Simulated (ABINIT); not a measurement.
Related calculations, starting from AlAs (F-43m).

```xyz
2
Lattice="0.0000 2.8304 2.8304 2.8304 0.0000 2.8304 2.8304 2.8304 0.0000" Properties=species:S:1:pos:R:3 pbc="T T T"
Al    0.0000    0.0000    0.0000
As    1.4152    1.4152    1.4152
```

The cell and positions come from the Crystallography Open Database and are kept as given unless a step says otherwise.

One G0W0 run on PBE (4×4×4 mesh, 169 bands, screening to 179.6 eV, Godby-Needs plasmon pole) corrected all points of the mesh. The rows give the highest filled level at some of them and its correction, each set counted from its own valence top. Program: ABINIT 10.8.3.

```
               k point  PBE level (eV)  correction (eV)
(-0.250, 0.500, 0.250)          -2.823           -0.191
 (0.500, 0.500, 0.000)          -2.173           -0.183
 (0.250, 0.250, 0.000)          -1.342           -0.112
(-0.250, 0.250, 0.000)         -0.8985           -0.079
 (0.500, 0.000, 0.000)         -0.8253           -0.079
 (0.250, 0.000, 0.000)         -0.4788           -0.043
                     Γ               0            0.000
```

Fit the values against the PBE level by a straight line and predict the withheld point, (0.500, 0.250, 0.000) (PBE level = -1.615). How good is the prediction?

Least squares: the means are x = -1.22 and y = -0.098 eV; Σ(x − x̄)(y − ȳ) = 0.4053 and Σ(x − x̄)² = 5.791, so the slope is 0.06999.

correction: -0.013 +0.0700 x eV, with an r.m.s. residual of 0.012 eV. It predicts -0.126 eV; the run gave -0.137 eV, a miss of −0.011 eV, 6 % of the range of the series. The prediction is good.

A rigid shift has slope zero. Here the highest filled band is stretched by 7.0 %, and over these points the correction spans 0.19 eV.

Limits: not at the basis limit; no spin-orbit coupling; coarse k mesh.

Measured cost of this study's runs, whether or not they are used above (ABINIT, PBE, AlAs, 2 atoms, cutoff 44 Ha), all on 8 MPI ranks of Arm Neoverse V1, shared host:

| run | k-mesh | bands | screening cutoff | frequencies | wall time |
| --- | --- | --- | --- | --- | --- |
| SCF | 6×6×6 | – | – | – | 8.7 s |
| states at fixed density | 4×4×4 | 177 | – | – | 59 s |
| screening | 4×4×4 | 169 | 6.6 Ha | plasmon pole | 32 s |
| G0W0 self-energy | 4×4×4 | 169 | 6.6 Ha | plasmon pole | 84 s |

Each time is that of one step. Some steps read the files of earlier runs, which need not all be listed here.

[Paths, hosts, dates, memory and timing lines, banners, echoed tables and standing remarks are left out of the program output.]

[Logs are printed without paths, hosts, clocks, repeated set-up lines and the standing remarks that a program may print on its own settings, such as how far it seeks lower states.]

[Runs of the session that timed out or met a known fault of the program may be left out.]

[Hosts, paths, dates, database ids (printed as entryN), source tags and the programs' standing remarks are cut or masked in the printed files.]

[G0W0 gaps are taken among the corrected bands and points alone; a level outside them can change the order at an edge.]

[Where the unnamed code stands beside ABINIT at settings called matched, ABINIT's density can come from a denser mesh and the files from another edition; pairs whose starting gaps differed by over 0.03 eV were left out, so agreement reads better than it is.]
